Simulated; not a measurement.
**EuZn2Sb2: which magnetic order is lowest**

A self-consistent run ends on one state, which hangs on the start. Several orders of EuZn2Sb2 are therefore started and their energies compared.

Method: LDA with U = 6 eV on Eu f; plane-wave spin-polarised DFT, collinear, default PAW files, self-consistent single point.

The experiments to compare with:

For EuZn2Sb2, trigonal (single crystal grown from Zn-Sb flux, 1.72 K), “Observation of paramagnetic spin-degeneracy lifting in EuZn2Sb2” (2024, arxiv:2407.14481) gives, by SQUID magnetisation: moment (saturated moment per Eu, field in ab plane above 3.4 T) 6.59 μB [field-polarised saturation moment converted from 70 emu/g, not the zero-field ordered …].

## (1) Set-up

It takes space group P-3m1 (No. 164, trigonal). Conventional cell: a = 4.511 Å, b = 4.511 Å, c = 7.523 Å, α = 90.00°, β = 90.00°, γ = 120.00°. Nearest to Eu lie 6 Sb at 3.29 Å. Nearest to Zn lie 4 Sb at 2.70 to 2.79 Å. Sb has 4 Zn at 2.70 to 2.79 Å and 3 Eu at 3.29 Å nearest. Farther neighbours are not listed.

## (2) Order 1, typed as ferro +

A self-consistent run from these starting moments shows which magnetic state they lead to.

All moments start parallel, the simplest order.

Contents of input.yaml:

```yaml
crystal:
  lattice:
    - [4.5108652591, 0.0, 0.0]
    - [-2.2554326296, 3.9065239075, 0.0]
    - [0.0, 0.0, 7.52254615]
  atoms:
    - { symbol: Eu, position: [0.0, 0.0, 0.0], spin: 7.0 }
    - { symbol: Zn, position: [0.66666667, 0.33333333, 0.36150299] }
    - { symbol: Zn, position: [0.33333333, 0.66666667, 0.63849701] }
    - { symbol: Sb, position: [0.66666667, 0.33333333, 0.73257433] }
    - { symbol: Sb, position: [0.33333333, 0.66666667, 0.26742567] }
magnetization:
  spin_polarized: true
kpoints:
  mp_grid: { grid: [10, 10, 6] }
hamiltonian:
  xc: lda
  hubbard:
    sites: [{ species: Eu, l: f, u_eff: 6.0 }]
    projectors: ortho-atomic
scf:
  occupations: { method: fermi_dirac, width: 0.1 }
  lower_state_search: "off"
checkpoint:
  write: ground.run
  compress: false
  write_wavefunctions: false
  write_every: 100000
```

On the command line:

```
$ dft run input.yaml --threads 4 --pin off --max-ram 8192MiB --backend cpu --events-out ev --progress --plain --runs-dir out
```

Numbers of over 12 decimals in the logs are rounded to 6 here.

What it wrote:

```text
Engine: dft, aarch64-unknown-linux-gnu
Pseudopotentials: kind: paw
Pseudopotential: Eu, paw, valence charge 17, recommended cutoff 420 eV (normal), Eu.paw
Pseudopotential: Zn, paw, valence charge 12, recommended cutoff 420 eV (normal), Zn.paw
Pseudopotential: Sb, paw, valence charge 15, recommended cutoff 420 eV (normal), Sb.paw
Functional definition: SPW92
  exchange = slater_x
  correlation = pw_c
Crystal: 5 atoms, lattice volume = 132.561 Å³
Basis set: ecut = 420 eV, 2575 PW (Γ)
Bands: 47, of which v1, the nominal top of the filled ones, is band 36 counted from 1 (35 counted from 0)
Symmetry: 12 space group operations
Space group: P-3m1 (ITA 164), of the structure as read, at distance tolerance 5.1e-5 Å
Magnetic group: BNS 164.85 (UNI 1315), of the structure as read, at distance tolerance 5.1e-5 Å
k-points: 72 of 600
Non-local potential: Eu, projectors of the file, l = 0: 3, l = 1: 2, l = 2: 2, l = 3: 3
Non-local potential: Zn, projectors of the file, l = 0: 2, l = 1: 2, l = 2: 3, l = 3: 1
Non-local potential: Sb, projectors of the file, l = 0: 2, l = 1: 2, l = 2: 2, l = 3: 2
PAW form: soft (Blöchl's): semilocal exchange-correlation on the pseudo side does not see the compensation charge
PAW frozen core: Eu, regenerated for the run's functional, and the local potential with it (the file was generated under x = pbe(κ = 0.804, μ = 0.219515), c = pbe(β = 0.066725))
PAW frozen core: Zn, regenerated for the run's functional, and the local potential with it (the file was generated under x = pbe(κ = 0.804, μ = 0.219515), c = pbe(β = 0.066725))
PAW frozen core: Sb, regenerated for the run's functional, and the local potential with it (the file was generated under x = pbe(κ = 0.804, μ = 0.219515), c = pbe(β = 0.066725))
PAW one-centre angular grid: Eu, 590 points (default); XC on 64 Gauss nodes
PAW one-centre angular grid: Zn, 590 points (default); XC on 64 Gauss nodes
PAW one-centre angular grid: Sb, 590 points (default); XC on 64 Gauss nodes
Initial density: superposition of atomic densities (chi_scale 0.1, normalization cell)
Starting moments: Σ|m| = 7 μB on 1 of 5 sites
Initial wavefunctions: pseudopotential atomic-orbital guess
Functional: x = slater, c = lda
SCF iter   1: F=—  HF=-27731.329484 eV  |F-HF|=—  |Δ(HF+E_count)|=         —  Δρ=1.82e-1 (↑1.82e-1 ↓1.35e-1)  dr2=7.15e0  dr2_m=3.01e1  M=7.069 μB ∫|m|=7.586 μB  β_m=1.00  ethr=3.10e-3  ⟨swp⟩=6.8  Hψ=29184  notcnv=0
preconditioner: auto → Kerker (q_TF=auto, 2.459 Å⁻¹)  [metal: Δε(μ)=0.037 eV  Ē_g=9.957 eV  σ=0.100 eV  W_gap=0.09  n_scr=34 (ndim 8)  ℏωp=22.6 eV  f_vac=0.016  D(μ)=0.58/eV (n_scr^D=2)]
spin=Collinear: Kerker preconditioning applied to the charge; magnetization (m = ρ↑ − ρ↓) channel mixes plain (no charge-response kernel on spin).
SCF iter   2: F=—  HF=-27723.309417 eV  |F-HF|=—  |Δ(HF+E_count)|=    8.02e0  Δρ=3.51e-2 (↑3.51e-2 ↓1.55e-2)  dr2=2.57e0  dr2_m=6.03e-1  M=7.010 μB ∫|m|=7.351 μB  β_m=1.00  ethr=3.10e-3  ⟨swp⟩=3.1  Hψ=17509  notcnv=0  defer=521
SCF iter   3: F=—  HF=-27725.760629 eV  |F-HF|=—  |Δ(HF+E_count)|=    2.45e0  Δρ=8.19e-3 (↑8.19e-3 ↓5.89e-3)  dr2=7.04e-1  dr2_m=7.18e-3  M=7.002 μB ∫|m|=7.253 μB  β_m=1.00  ethr=3.10e-3  ⟨swp⟩=3.8  Hψ=11950  notcnv=0  defer=515
SCF iter   4: F=—  HF=-27728.583244 eV  |F-HF|=—  |Δ(HF+E_count)|=    2.82e0  Δρ=6.84e-3 (↑6.84e-3 ↓2.53e-3)  dr2=6.38e-2  dr2_m=1.55e-2  M=6.999 μB ∫|m|=7.202 μB  β_m=0.30  ethr=9.92e-4  ⟨swp⟩=3.7  Hψ=15279  notcnv=0  defer=435
SCF iter   5: F=—  HF=-27730.682937 eV  |F-HF|=—  |Δ(HF+E_count)|=    2.10e0  Δρ=3.84e-3 (↑1.75e-3 ↓3.84e-3)  dr2=3.46e-2  dr2_m=6.07e-3  M=7.002 μB ∫|m|=7.197 μB  β_m=1.00  ethr=8.99e-5  ⟨swp⟩=2.4  Hψ=14437  notcnv=0  defer=430
SCF iter   6: F=—  HF=-27731.342909 eV  |F-HF|=—  |Δ(HF+E_count)|=   6.60e-1  Δρ=1.99e-3 (↑1.99e-3 ↓1.66e-3)  dr2=1.85e-2  dr2_m=1.60e-3  M=7.000 μB ∫|m|=7.185 μB  β_m=1.00  ethr=4.88e-5  ⟨swp⟩=2.4  Hψ=12647  notcnv=0  defer=430
SCF iter   7: F=—  HF=-27731.612404 eV  |F-HF|=—  |Δ(HF+E_count)|=   2.69e-1  Δρ=3.27e-3 (↑3.27e-3 ↓6.61e-4)  dr2=1.32e-2  dr2_m=3.33e-3  M=6.997 μB ∫|m|=7.174 μB  β_m=0.30  ethr=2.61e-5  ⟨swp⟩=2.5  Hψ=13158  notcnv=0  defer=431
SCF iter   8: F=—  HF=-27731.708968 eV  |F-HF|=—  |Δ(HF+E_count)|=   9.66e-2  Δρ=9.64e-4 (↑9.64e-4 ↓7.95e-4)  dr2=1.72e-3  dr2_m=4.48e-4  M=6.999 μB ∫|m|=7.179 μB  β_m=0.30  ethr=1.86e-5  ⟨swp⟩=2.1  Hψ=11763  notcnv=0  defer=431
SCF iter   9: F=—  HF=-27731.761757 eV  |F-HF|=—  |Δ(HF+E_count)|=   5.28e-2  Δρ=7.05e-4 (↑6.97e-4 ↓7.05e-4)  dr2=4.79e-4  dr2_m=4.51e-4  M=6.999 μB ∫|m|=7.177 μB  β_m=1.00  ethr=2.43e-6  ⟨swp⟩=2.1  Hψ=12462  notcnv=0  defer=429
SCF iter  10: F=—  HF=-27731.789524 eV  |F-HF|=—  |Δ(HF+E_count)|=   2.78e-2  Δρ=3.59e-4 (↑3.59e-4 ↓2.13e-4)  dr2=2.54e-4  dr2_m=5.41e-5  M=6.999 μB ∫|m|=7.178 μB  β_m=0.30  ethr=6.75e-7  ⟨swp⟩=2.2  Hψ=11517  notcnv=0  defer=429
[...]
Mixer restart at iter 11: flushing history
spin-set hold released at iteration 11 (settled: charge residual and site-moment steps within their bounds): the magnetisation degrees of freedom join the quasi-Newton model from the next iteration; the mixer history was flushed
SCF iter  12: F=—  HF=-27731.807163 eV  |F-HF|=—  |Δ(HF+E_count)|=   6.06e-3  Δρ=1.65e-4 (↑1.20e-4 ↓1.65e-4)  dr2=1.95e-5  dr2_m=1.94e-5  M=7.000 μB ∫|m|=7.177 μB  β_m=0.65  ethr=4.11e-8  ⟨swp⟩=2.7  Hψ=12541  notcnv=0  defer=426
SCF iter  13: F=—  HF=-27731.813453 eV  |F-HF|=—  |Δ(HF+E_count)|=   6.29e-3  Δρ=4.47e-4 (↑4.47e-4 ↓6.84e-5)  dr2=1.56e-4  dr2_m=7.88e-5  M=6.999 μB ∫|m|=7.175 μB  β_m=0.53  ethr=2.74e-8  ⟨swp⟩=3.0  Hψ=16724  notcnv=0  defer=426
SCF iter  14: F=—  HF=-27731.813362 eV  |F-HF|=—  |Δ(HF+E_count)|=   9.07e-5  Δρ=1.02e-4 (↑1.02e-4 ↓6.63e-5)  dr2=3.57e-6  dr2_m=8.14e-6  M=6.999 μB ∫|m|=7.176 μB  β_m=0.76  ethr=2.74e-8  ⟨swp⟩=2.5  Hψ=12120  notcnv=0  defer=426
SCF iter  15: F=—  HF=-27731.813366 eV  |F-HF|=—  |Δ(HF+E_count)|=   4.14e-6  Δρ=3.15e-5 (↑3.15e-5 ↓1.39e-5)  dr2=1.32e-6  dr2_m=5.05e-7  M=6.999 μB ∫|m|=7.176 μB  β_m=0.88  ethr=5.02e-9  ⟨swp⟩=2.0  Hψ=8611  notcnv=0  defer=426
SCF iter  16: F=—  HF=-27731.813366 eV  |F-HF|=—  |Δ(HF+E_count)|=   5.78e-9  Δρ=7.07e-6 (↑7.07e-6 ↓6.99e-6)  dr2=3.66e-7  dr2_m=1.07e-9  M=6.999 μB ∫|m|=7.176 μB  β_m=0.89  ethr=1.86e-9  ⟨swp⟩=2.0  Hψ=10024  notcnv=0  defer=426
SCF iter  17: F=—  HF=-27731.813366 eV  |F-HF|=—  |Δ(HF+E_count)|=   2.06e-9  Δρ=4.94e-6 (↑4.94e-6 ↓4.79e-6)  dr2=1.92e-7  dr2_m=6.66e-10  M=6.999 μB ∫|m|=7.176 μB  β_m=0.80  ethr=5.16e-10  ⟨swp⟩=2.0  Hψ=8662  notcnv=0  defer=426
iter 18 met the thresholds in force, and the SCF goes on: an eigenvalue changes by 0.66 meV, over its tolerance of 0.50 meV (output.eigenvalues, Limitations)
SCF iter  18: F=-27731.813366 eV  HF=-27731.813366 eV  |F-HF|=2.66e-8  |Δ(HF+E_count)|=   5.27e-8  Δρ=1.51e-6 (↑1.07e-6 ↓1.51e-6)  dr2=3.69e-8  dr2_m=5.44e-10  M=6.999 μB ∫|m|=7.176 μB  β_m=0.90  ethr=1.41e-10  ⟨swp⟩=10.4  Hψ=28677  notcnv=0
SCF iter  19: F=-27731.813366 eV  HF=-27731.813366 eV  |F-HF|=3.33e-9  |Δ(HF+E_count)|=   2.98e-9  Δρ=4.97e-7 (↑4.28e-7 ↓4.97e-7)  dr2=4.67e-9  dr2_m=1.84e-11  M=6.999 μB ∫|m|=7.176 μB  ethr=5.20e-11  ⟨swp⟩=1.1  Hψ=17892  notcnv=0
SCF 1 converged in 19 iterations: F = -27731.813366 eV  dr2 = 4.67e-9
  greatest PAW one-centre occupation: 1.000 electrons in one spin orbital (limit 2), on the Eu atom at site 0 (counted from 0), in its partial waves of l = 0
SCF converged after 19 iterations
an eigenvalue changed by more than its tolerance at an iteration that met the thresholds in force, so the SCF went on 1 time: the last check found none over its tolerance
Magnetization: 6.9995 μB (38.9997 up, 32.0003 down)
Absolute magnetization: 7.1779 μB (∫|ρ↑−ρ↓|, with the PAW one-centre terms)
Spin contamination: 0.0315 ħ² per cell (⟨S²⟩ above its minimum at these occupations)
Per-site moments (μB) at R_I (Å): [(6.937340, 1.357474), (-0.00740552, 1.113252), (-0.00740552, 1.113252), (-0.019664, 1.113252), (-0.019664, 1.113252)]
Free energy (F): -27731.813366 eV
Harris-Foulkes:  -27731.813366 eV  (|F-HF|=3.33e-9)
Internal energy: -27731.799468 eV  (E = F + TS)
E sigma→0 (E₀):  -27731.806417 eV
Entropy (-TS):   -0.013899 eV (-2.780 meV/atom)
Fermi energy:    9.330705 eV
--- Per-component energies (eV) ---
  E_band       = -331.157883
  E_kinetic    = 1030.559479
  E_local      = -8889.526579  (includes V_loc(G=0)·N_el)
  E_nonlocal   = 2455.190931
  E_hartree    = 3809.698725
  E_xc         = -721.077860
  E_vxc        = -502.539241  (∫ρ·V_xc dr)
  E_hubbard    = 0.140177  (on-site DFT+U / exact-exchange correction)
  E_vhub       = -20.628991  (the Hubbard potential's part of the band-sum identity)
  E_paw        = -18560.958429  (= ΣΔE_a)
  E_vpaw       = -2023.607898  (= ΣTr[D̂ρ^β])
  E_aug_tail   = -0.000719  (compensation charges beyond the density's cutoff)
  E_ewald      = -6861.192012
  E_core_change = 5.366818  (= ΣΔE_core)
  E_smearing   = -0.013899  (= −TS)
  E_closure    = -0.000000  (closes the sum)
  Σ components = -27731.813366   (vs F -27731.813366, Δ=0.00e0)
Occupation matrices written to <dir>
```

Elapsed: 27 s, on 4 threads of Arm Neoverse V2, shared host; peak memory 1 GiB.

Site moment by atom:

| atom | site moment (μB) |
| --- | --- |
| Eu1 | 6.94 |
| Zn2 | -0.01 |
| Zn3 | -0.01 |
| Sb4 | -0.02 |
| Sb5 | -0.02 |

The run ends ferromagnetic, with moments up to 6.94 μB.

## (3) Run 2 (antiferro q=(0,1/2,0) +−)

Wavevectors q are in fractions of the reciprocal vectors of the first cell as typed.

Opposed moments come next; the k mesh has the same density, so that energies compare.

The cell is doubled to 10 atoms to hold this order.

input.yaml, the sections that differ from step 2:

```yaml
crystal:
  lattice:
    - [4.5108652591, 0.0, 0.0]
    - [-4.5108652592, 7.813047815, 0.0]
    - [0.0, 0.0, 7.52254615]
  atoms:
    - { symbol: Eu, position: [0.0, 0.0, 0.0], spin: 7.0 }
    - { symbol: Eu, position: [0.0, 0.5, 0.0], spin: -7.0 }
    - { symbol: Zn, position: [0.66666667, 0.166666665, 0.36150299] }
    - { symbol: Zn, position: [0.66666667, 0.666666665, 0.36150299] }
    - { symbol: Zn, position: [0.33333333, 0.333333335, 0.63849701] }
    - { symbol: Zn, position: [0.33333333, 0.833333335, 0.63849701] }
    - { symbol: Sb, position: [0.66666667, 0.166666665, 0.73257433] }
    - { symbol: Sb, position: [0.66666667, 0.666666665, 0.73257433] }
    - { symbol: Sb, position: [0.33333333, 0.333333335, 0.26742567] }
    - { symbol: Sb, position: [0.33333333, 0.833333335, 0.26742567] }
kpoints:
  mp_grid: { grid: [10, 5, 6] }
# magnetization, hamiltonian, scf, checkpoint: as in step 2
```

What it wrote:

```text
[...]
Crystal: 10 atoms, lattice volume = 265.122 Å³
Basis set: ecut = 420 eV, 5165 PW (Γ)
Bands: 94, of which v1, the nominal top of the filled ones, is band 71 counted from 1 (70 counted from 0)
Symmetry: 4 space group operations
[...]
k-points: 96 of 300
[...]
Starting moments: Σ|m| = 14 μB on 2 of 10 sites
Starting magnetic order: antiferromagnet; a translation exchanges its spin sublattices: spin-degenerate at every k-point
[...]
SCF iter   1: F=—  HF=-55462.770753 eV  |F-HF|=—  |Δ(HF+E_count)|=         —  Δρ=1.60e-1 (↑1.60e-1 ↓1.60e-1)  dr2=1.44e1  dr2_m=6.03e1  M=0.000 μB ∫|m|=14.991 μB  β_m=1.00  ethr=3.10e-3  ⟨swp⟩=6.3  Hψ=39743  notcnv=0  defer=6
[...]
SCF iter  10: F=—  HF=-55463.575634 eV  |F-HF|=—  |Δ(HF+E_count)|=   4.95e-2  Δρ=3.74e-4 (↑3.74e-4 ↓3.74e-4)  dr2=4.86e-4  dr2_m=2.40e-4  M=0.000 μB ∫|m|=14.295 μB  β_m=0.30  ethr=6.94e-7  ⟨swp⟩=2.0  Hψ=14944  notcnv=0  defer=876
[...]
spin-set hold released at iteration 10 (site moments contracting): the magnetisation degrees of freedom join the quasi-Newton model from the next iteration; the mixer history was flushed
SCF iter  11: F=—  HF=-55463.599875 eV  |F-HF|=—  |Δ(HF+E_count)|=   2.42e-2  Δρ=2.82e-4 (↑2.82e-4 ↓2.82e-4)  dr2=4.13e-4  dr2_m=1.02e-4  M=0.000 μB ∫|m|=14.295 μB  β_m=0.65  ethr=3.43e-7  ⟨swp⟩=2.0  Hψ=14971  notcnv=0  defer=876
[...]
SCF iter  18: F=-55463.625222 eV  HF=-55463.625222 eV  |F-HF|=1.20e-8  |Δ(HF+E_count)|=   8.40e-8  Δρ=8.30e-7 (↑8.30e-7 ↓8.30e-7)  dr2=1.81e-8  dr2_m=1.81e-10  M=0.000 μB ∫|m|=14.292 μB  ethr=7.04e-11  ⟨swp⟩=2.0  Hψ=25755  notcnv=0
SCF 1 converged in 18 iterations: F = -55463.625222 eV  dr2 = 1.81e-8
[...]
SCF converged after 18 iterations
Magnetization: 0.0000 μB (71.0000 up, 71.0000 down)
Absolute magnetization: 14.2959 μB (∫|ρ↑−ρ↓|, with the PAW one-centre terms)
[...]
Per-site moments (μB) at R_I (Å): [(6.942041, 1.357474), (-6.942041, 1.357474), (0.00199597, 1.113252), (-0.00199597, 1.113252), (-0.00199597, 1.113252), (0.00199597, 1.113252), (-0.00186324, 1.113252), (0.00186324, 1.113252), (0.00186324, 1.113252), (-0.00186324, 1.113252)]
Free energy (F): -55463.625222 eV
[...]
Internal energy: -55463.597461 eV  (E = F + TS)
E sigma→0 (E₀):  -55463.611342 eV
Entropy (-TS):   -0.027762 eV (-2.776 meV/atom)
Fermi energy:    9.336656 eV
[...]
Occupation matrices written to <dir>
```

The job ended after 57 s (4 threads; peak memory 3.5 GiB; 3.7 min of CPU time).

Site moment by atom:

```
atom  site moment (μB)
 Eu1              6.94
 Eu2             -6.94
 Zn3              0.00
 Zn4              0.00
 Zn5              0.00
 Zn6              0.00
 Sb7              0.00
 Sb8              0.00
 Sb9              0.00
Sb10              0.00
```

The run ends antiferromagnetic, with moments up to 6.94 μB, 0.151 meV an atom above the first run in free energy.

## (4) The states side by side

Lowest of the starts tried; no proof of the ground state. Ranking, by row:

| typed order | final state | order kept | energy over the lowest (meV an atom) | energy (meV a magnetic atom) | largest moment (μB) | net moment (μB a cell) | atoms |
| --- | --- | --- | --- | --- | --- | --- | --- |
| ferro + | ferromagnetic | yes | 0 | 0 | 6.937 | 6.999 | 5 |
| antiferro q=(0,1/2,0) +- | antiferromagnetic | yes | 0.151 | 0.755 | 6.942 | 0 | 10 |

## (5) Outcome

- lowest state found: ferromagnetic (typed ferro +)
- largest site moment in that state: 6.94 μB
- net moment a cell in that state: 7 μB
- next state: antiferromagnetic, 0.755 meV a magnetic atom higher

**Reading.** Of the runs that finished, the ferromagnetic state from the start «ferro +» lies lowest, with moments up to 6.94 μB, 0.76 meV a magnetic atom below the next, an antiferromagnetic state. The two lowest states lie so close that the mesh, the functional or spin–orbit coupling could swap them. The moments on Eu change by no more than 1 % between the orders, so they keep their size.

**Limits.** Only free energies at a smearing of 0.1 eV are compared; with states at the Fermi level the differences shift at zero width. Only 2 distinct end states were reached, which is no proof of the ground state: further patterns and wavevectors are not in the ranking. Computed site moments are spin alone, and a bulk measurement is set against the net moment of the parallel state; measured ones hold the orbital part as well. The cell is a computed entry of a database, at its computed volume; whether it is the phase that this substance takes at low temperature was not checked, so the results belong to this structure alone. The program's own search for lower states was off in the run that this rests on. The 4f shell is half filled, so it carries no orbital moment to first order.

Comparison with the measured values:

| quantity | measured | LDA with U = 6 eV on Eu f |
| --- | --- | --- |
| moment (net of the parallel state, a Eu) (μB) | 6.59 | 7.00 (+6.2 %) |

Measured values from arxiv:2407.14481 (2024).

How well it matches: The moment is off by +6.2 %. No cell relaxation is part of this session.

[Logs and program files are shortened in this print: banners, set-up blocks, solver, clock and traceback lines can be left out without a mark of their own.]

[Logs are printed without paths, hosts, clocks, repeated set-up lines and the standing remarks that a program may print on its own settings, such as how far it seeks lower states.]

[Hosts, paths, dates, database ids (printed as entryN), source tags and the programs' standing remarks are cut or masked in the printed files.]

[Where a cell is said to come from a database of computed structures, the database is the Materials Project.]
